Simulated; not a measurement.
# H_i (bond centre, by O) in Al2O3 (R-3c), charge −1, part 2 of 2

How does the lattice of Al2O3 (R-3c) respond to H_i (bond centre, by O) at charge −1, and which states lie at the filling edge? The model is a cell of 80 host atoms with 1 H put in.

Plane-wave PAW DFT, PBEsol; relaxation and single points of a defect supercell at fixed charge in a uniform background.

So far: The starting structure; Relaxation, PBEsol.

## (3) Levels and charges at this geometry

Level of this step: plane-wave PAW DFT, PBEsol; single point of a charged defect supercell on the structure relaxed with PBEsol; PAW set soft_1.

Defect states can disperse in a cell of this size, so the energy is taken again at a 2×2×2 shifted mesh, on the relaxed structure. This run also reports how far each state near the gap is spread.

The sampling is now a 2×2×2 shifted mesh.

qm1.point/input.yaml

```yaml
crystal:
  checkpoint: "../qm1.relax.run"
  host: checkpoint
total_charge: -1
basis:
  ecutwfc: 420
  xc_grid: 2
hamiltonian:
  xc: pbesol
  pseudopotentials: { kind: paw, paw: { folder: soft_1 }, xc_functional: pbe }
kpoints:
  mp_grid: { grid: [2, 2, 2], shift: [0.5, 0.5, 0.5] }
scf:
  occupations: { method: fermi_dirac, width: 0.01 }
  max_iter: 80
output:
  forces: true
  eigenvalues: true
  charged_corrections:
    epsilon: [3.29, 3.29, 3.26]
    static_epsilon: [9.66, 9.66, 11.75]
    defect_position: [0.525524, 0.35206, 0.448988]
  eigenstates: { localisation: true }
  populations: true
  band_densities: [{ bands: [v1, v1] }, { bands: [c1, c1] }]
  write_density: true
  write_potential: true
  volumetric_format: npy
checkpoint:
  read: "../qm1.relax.run"
  write: "../qm1.point.run"
  compress: false
  write_wavefunctions: false
  write_every: 100000
```

Started as:

```console
$ dft run input.yaml --threads 4 --pin off --max-ram 7536MiB --backend cpu --events-out ev --progress --plain --runs-dir out
```

Numbers of over 12 decimals in the logs are rounded to 6 here.

What it wrote:

```text
[...]
crystal.checkpoint: the structure is that of <dir>, a `relax` run, at its step 14: its result, under pbesol at a charge of -1 e; 81 atoms read, 0 with a starting moment; crystal.structure_sha256 for this input is
[...]
Crystal: 81 atoms, lattice volume = 684.717 Å³
Basis set: ecut = 420 eV, 13355 PW (Γ), exchange–correlation on 144×144×144 points (8 copies of the dense FFT grid, shifted against one another)
Bands: 274, of which v1, the nominal top of the filled ones, is band 193 counted from 1 (192 counted from 0)
Symmetry: 1 space group operations
[...]
k-points: 4 of 8 (time reversal used)
[...]
SCF iter   6: F=-43832.240969 eV  HF=-43832.240969 eV  |F-HF|=5.87e-9  |Δ(HF+E_count)|=   1.82e-7  Δρ=1.60e-6  dr2=1.23e-8  ethr=2.59e-11  ⟨swp⟩=11.2  Hψ=7550  notcnv=0
SCF 1 converged in 6 iterations: F = -43832.240969 eV  dr2 = 1.23e-8
[...]
SCF converged after 6 iterations
Free energy (F): -43832.240969 eV
[...]
Internal energy: -43832.240969 eV  (E = F + TS)
E sigma→0 (E₀):  -43832.240969 eV
Fermi energy:    12.220441 eV
[...]
--- Forces (eV/Å), atoms counted from 1 ---
  atom   1  Al     0.00198623    -0.00045415     0.01638602
  atom   2  Al     0.00386315    -0.00014375     0.07190289
  [... 15 atoms left out ...]
  atom  18  O     -0.00760296     0.01120788    -0.00196194
  [... 1 atom left out ...]
  atom  20  O     -0.02515499    -0.01697778    -0.03211813
  [... 5 atoms left out ...]
  atom  26  O      0.00255350     0.03338067    -0.03201915
  [... 14 atoms left out ...]
  atom  41  Al    -0.01090564    -0.01187531    -0.00045928
  [... 5 atoms left out ...]
  atom  47  O     -0.00581655    -0.01114339    -0.00190361
  [... 1 atom left out ...]
  atom  49  O      0.02513758    -0.01565280    -0.03356923
  [... 3 atoms left out ...]
  atom  53  Al    -0.00940288     0.01498641     0.02995972
  atom  54  Al    -0.00722428     0.01129682    -0.00278279
  [... 26 atoms left out ...]
  atom  81  H     -0.00211765     0.00013962     0.00042476
  max |Σ_I F_I| component: 2.14e-6 eV/Å
[...]
F Makov-Payne    = n/a  (the rows are of the electrons' constant alone; dft place-levels tells what screens the charge)
[...]
--- Band table (eV) ---
[...]
[... further k-points left out ...]
--- Löwdin populations: 81 sites ---
  site symbol       q [e]
     0     Al      1.7641
     1     Al      1.8115
  [... 15 atoms left out ...]
    17      O      6.7790
  [... 1 atom left out ...]
    19      O      6.7807
  [... 5 atoms left out ...]
    25      O      6.7807
  [... 14 atoms left out ...]
    40     Al      1.7505
  [... 5 atoms left out ...]
    46      O      6.7790
  [... 1 atom left out ...]
    48      O      6.7806
  [... 3 atoms left out ...]
    52     Al      1.7557
    53     Al      1.7505
  [... 26 atoms left out ...]
    80      H      1.3102
  spilling = 0.007986 (of n_electrons = 386.000000)
--- Band densities, each state counted as filled ---
  window                                       electrons  max residual (eV)  cut levels
  bands: [v1, v1]                               2.000000             2.7e-9           0
  bands: [c1, c1]                               2.000000             6.3e-5           0
```

Run time: 28 s. Hardware: 4 threads of Intel Xeon 6975P-C (Granite Rapids), shared host; peak memory 3.6 GiB.

The column dr2 measures how far the density is from self-consistency, as an energy; F and HF (Harris–Foulkes) agree once it is small.

Under PBEsol at a 2×2×2 shifted mesh the largest force component on this structure is 0.07 eV/Å.

From eigenstates.tsv, first k-point; energies on the run's zero. The participation number counts the atoms that a state is spread over, of 81; bands count from 0.

```
spin  band  energy (eV)  occupation  participation  largest share on  share
both   187        7.335        2.00           42.8               O69   0.05
both   188        7.335        2.00           44.0               O47   0.05
both   189        7.338        2.00           31.1               O36   0.07
both   190        7.507        2.00           47.9               O25   0.04
both   191        7.508        2.00           47.8               O69   0.04
both   192       10.380        2.00            4.0               H81   0.47
both   193       13.983        0.00           79.4                O6   0.01
both   194       15.371        0.00           75.4               Al2   0.03
both   195       16.157        0.00           37.4               Al2   0.08
both   196       16.450        0.00           49.8               O26   0.04
both   197       16.451        0.00           49.9               O49   0.05
```

Under PBEsol at the first k-point of a 2×2×2 shifted mesh, the highest filled state is spread over 4 of 81 atoms, and the lowest empty one, 3.60 eV above it, is spread over 79 of 81 atoms.

Valence electrons by atom (Löwdin), nearest atoms first, with the excess over far atoms of the same element, which can also hold differences between inequivalent host sites (the log counts sites from 0):

| atom | distance from the centre (Å) | electrons | excess |
| --- | --- | --- | --- |
| Al2 | 0.84 | 1.812 | 0.057 |
| O49 | 1.04 | 6.781 | 0.002 |
| H81 | 1.70 | 1.310 | - |
| O18 | 2.12 | 6.779 | 0.001 |
| O47 | 2.18 | 6.779 | 0.001 |
| Al53 | 2.26 | 1.756 | 0.001 |
| O20 | 2.35 | 6.781 | 0.002 |
| O26 | 2.36 | 6.781 | 0.002 |

Smooth density of the highest filled band in the bc plane at fractional x = 0.526, through the centre, with atoms of O and Al and H within 0.45 Å of it.

Ten steps, logarithmic in the rise over the least value, from '0' (0.00 × 1e-1 Å⁻³) to '9' (8.55 × 1e-1 Å⁻³), each cell a mean:
```
00000000000000000000000000000
00000000000000000000000000000
00000001111000000000000000000
00000001332100000000000000000
00000001355200000000000000000
00000000146300000000000000000
00000000026741000000000000000
00000000014652000000000000000
00000000000111000000000000000
00000000002344420000000000000
00000000002467764100000000000
00000000111479986300000000000
00000000010268997520000000000
00000000000036776520000000000
00000000000002444320000000000
00000000000000011100000000000
00000000000000013320000000000
00000000000000002441000000000
00000000000000000010000000000
00000000000000000122100000000
00000000000000000112100000000
00000000000000000001100000000
00000000000000000000000000000
00000000000000000000000000000
```
Columns run along b (10.3 Å), rows up along c (10.3 Å). Atoms in or near the plane, at fractional coordinates: O at (0.12, 0.28), O at (0.12, 0.78), O at (0.64, 0.26), O at (0.62, 0.78), Al at (0.07, 0.07), O at (0.37, 0.22), Al at (0.07, 0.57), O at (0.36, 0.74), Al at (0.57, 0.07), O at (0.87, 0.22), Al at (0.56, 0.56), O at (0.87, 0.72), H at (0.50, 0.50).

Smooth density of the lowest empty band in the bc plane at fractional x = 0.526, through the centre, with atoms of O and Al and H within 0.45 Å of it.

Values in units of 1e-2 Å⁻³, 13 rows by 16 columns, each cell a mean:
```
0.4 0.3 0.3 0.2 0.2 0.1 0.3 0.5 0.4 0.4 0.3 0.3 0.2 0.1 0.2 0.4
0.2 0.1 0.2 0.1 0.1 0.1 0.2 0.4 0.2 0.2 0.3 0.3 0.2 0.3 0.4 0.4
0.1 0.7 0.2 0.2 0.2 1.1 0.3 0.2 0.1 0.6 0.2 0.3 0.1 0.5 0.3 0.3
0.2 0.4 0.4 0.2 0.2 1.1 0.9 0.1 0.3 0.4 0.4 0.2 0.2 1.5 2.4 0.2
0.3 0.3 0.2 0.1 0.2 0.1 0.1 0.1 0.3 0.4 0.2 0.1 0.2 0.2 0.5 0.2
0.5 0.3 0.2 0.2 0.1 0.1 0.1 0.3 0.2 0.1 0.4 0.2 0.1 0.1 0.2 0.3
0.5 0.5 0.3 0.2 0.2 0.1 0.1 0.8 0.9 0.1 0.2 0.3 0.1 0.1 0.2 0.5
0.3 0.3 0.3 0.2 0.3 0.3 0.2 0.2 0.3 0.1 0.1 0.3 0.2 0.2 0.3 0.4
0.1 0.2 0.2 0.3 0.1 0.2 0.4 0.3 0.1 0.0 0.1 0.3 0.1 0.1 0.3 0.3
0.2 0.9 0.5 0.2 0.1 1.4 1.1 0.2 0.1 0.4 0.4 0.2 0.1 1.2 1.1 0.2
0.3 0.2 0.2 0.1 0.2 0.5 1.8 0.3 0.2 0.2 0.3 0.1 0.2 0.5 2.1 0.3
0.4 0.3 0.3 0.2 0.1 0.2 0.1 0.2 0.3 0.2 0.1 0.1 0.1 0.1 0.1 0.2
0.6 0.4 0.3 0.3 0.1 0.1 0.3 0.4 0.6 0.5 0.3 0.2 0.1 0.1 0.2 0.4
```
Columns run along b (10.3 Å), rows up along c (10.3 Å). Atoms in or near the plane, at fractional coordinates: O at (0.12, 0.28), O at (0.12, 0.78), O at (0.64, 0.26), O at (0.62, 0.78), Al at (0.07, 0.07), O at (0.37, 0.22), Al at (0.07, 0.57), O at (0.36, 0.74), Al at (0.57, 0.07), O at (0.87, 0.22), Al at (0.56, 0.56), O at (0.87, 0.72), H at (0.50, 0.50).

Electrostatic potential energy in the bc plane at fractional x = 0.526, through the centre, with atoms of O and Al and H within 0.45 Å of it. With pseudopotentials it is smooth inside the atoms' cores, unlike the true potential.

Ten even steps from '_' (-26 eV) to '@' (13 eV), each cell a mean:
```
@@@@@@%%%%%%%%%%%%######%%@@@@@@@@%%%%##%%%%%%######%%@@@@
@@@@@@@@@@@@@@@@%%##++++##%%@@@@@@@@@@@@@@@@%%##**++**%%@@
@@@@@@@@@@@@@@@@@@%%++++++##@@@@@@@@@@@@@@@@@@%%**++++**%%
%%%%%%@@@@@@@@@@@@%%##**++**%%@@@@@@@@@@@@@@@@@@%%**++**##
%%++--==%%@@@@@@**::--**##%%%%%%====##%%@@@@@@##++######%%
%%**..__--%%%%%%++____..**%%@@%%--__..**%%%%%%==____==%%%%
%%%%**::::##%%%%%%--____::##%%%%%%==::++%%%%%%**______==%%
**++**####%%%%%%%%%%++::--##******##%%%%%%%%%%%%**..__::##
++++++++##%%@@@@@@@@@@@@%%##++++++++##%%@@@@@@@@@@%%****##
**++##**++##@@@@@@@@@@@@@@%%****%%##++##@@@@@@@@@@@@@@@@%%
%%******++**%%@@@@@@@@@@@@%%##**##%%**++%%@@@@@@@@@@@@@@@@
@@%%**++++**%%%%%%%%%%@@@@**==##**++++++##%%%%##%%@@@@@@@@
@@@@@@%%%%%%%%@@%%##****%%%%==**%%%%####%%%%%%######%%@@@@
@@@@@@@@@@@@@@@@%%##++++++##%%@@@@@@@@@@@@@@@@%%**++**%%@@
@@@@@@@@@@@@@@@@@@%%**++++++%%@@@@@@@@@@@@@@@@%%##++++**%%
%%%%%%@@@@@@@@@@@@@@%%##++**##@@@@@@@@@@@@@@@@@@%%##****##
%%**::==%%%%@@@@%%++++##%%##%%%%##**%%@@@@@@@@##++**%%##%%
%%##..__--%%%%%%##..__..**%%%%%%++..::**%%%%%%==____==%%%%
%%%%**::::##%%%%%%--____..##%%%%##--__--##%%%%##______==%%
++++**####%%%%%%%%%%==..__++##++++******%%%%%%%%**::__::##
++++++++**%%@@@@@@@@@@%%####**++++++++%%@@@@@@@@@@%%######
**++####++##%%@@@@@@@@@@@@@@##++##%%++++%%@@@@@@@@@@@@@@%%
%%**++**++++%%%%%%@@@@@@@@@@@@##++****==##%%@@@@@@@@@@@@@@
@@%%##++++**%%%%%%##%%@@@@@@@@@@##**++++##%%%%##%%@@@@@@@@
```
Columns run along b (10.3 Å; values clipped at the 3rd and 97th percentile), rows up along c (10.3 Å). Atoms in or near the plane, at fractional coordinates: O at (0.12, 0.28), O at (0.12, 0.78), O at (0.64, 0.26), O at (0.62, 0.78), Al at (0.07, 0.07), O at (0.37, 0.22), Al at (0.07, 0.57), O at (0.36, 0.74), Al at (0.57, 0.07), O at (0.87, 0.22), Al at (0.56, 0.56), O at (0.87, 0.72), H at (0.50, 0.50).

From the caveats of place-levels on the PBEsol run of this state at a 2×2×2 shifted mesh, each cut to its opening words:

- charge −1: the far atoms show a dipole or second moment of the defect's charge, for which the correction takes or leaves out 0.126 eV: further moments aren't read, and [...]
- charge −1: its displacements don't fall off away from the defect: farther atoms stand 0.024 Å off the host's places

## (4) Results

| Item | Value |
| --- | --- |
| charge | −1 |
| total moment | none, the run has no spin polarisation |
| energy gained in the first finished relaxation of this state as set up | 15.56 eV, from the start as set up |
| largest displacement from the places given at the start | 1.70 Å |
| neighbours of H81 | Al 1.67, Al 1.67, O 2.13, O 2.13, O 2.13, O 2.13, O 2.13, O 2.13 Å |
| correction by place-levels, image charge and alignment (PBEsol) | 0.13 eV |
| highest filled state at the first k-point | spread over 4 of 81 atoms |
| lowest empty state at the first k-point | 3.60 eV above it, spread over 79 of 81 atoms |

At charge −1 the cell relaxes by 15.56 eV from its start (a figure that depends in part on that start) in its first finished relaxation; after the last one (PBEsol) atoms stand up to 1.70 Å from the places given at the start; at the first k-point the highest filled state is spread over 4 of 81 atoms and the lowest empty one lies 3.60 eV above it. place-levels (PBEsol) holds charge −1 at 0 μB, and puts (0/−1) at 3.77 eV (no change of the lowest state) above the valence top, with a gap of 6.04 eV. The energy fell by 15.557 eV from the randomly displaced start; against the sites as typed, H81 ends farthest off, by 1.70 Å, once the mean shift is taken out. H81 ends 1.70 Å from where it was put, so the defect's name tells the start alone. Against a neutral run at the same places, place-levels reads the difference in charge as narrow (0.95 Å where it is widest against the cell, wide from 1.36 Å); the carrier so read can be that of either run. Limits: PBEsol makes the gap too small and tends to spread out bound carriers.

[Logs are printed without paths, hosts, clocks, repeated set-up lines and the standing remarks that a program may print on its own settings, such as how far it seeks lower states.]

[Hosts, paths, dates, database ids (printed as entryN), source tags and the programs' standing remarks are cut or masked in the printed files.]

[A defect's name tells the site on which it was built; relaxed atoms can leave that site.]

[For some hosts the program warned that the k-mesh of the response run may be too coarse for force constants and the static dielectric constant; such warnings are not shown here.]
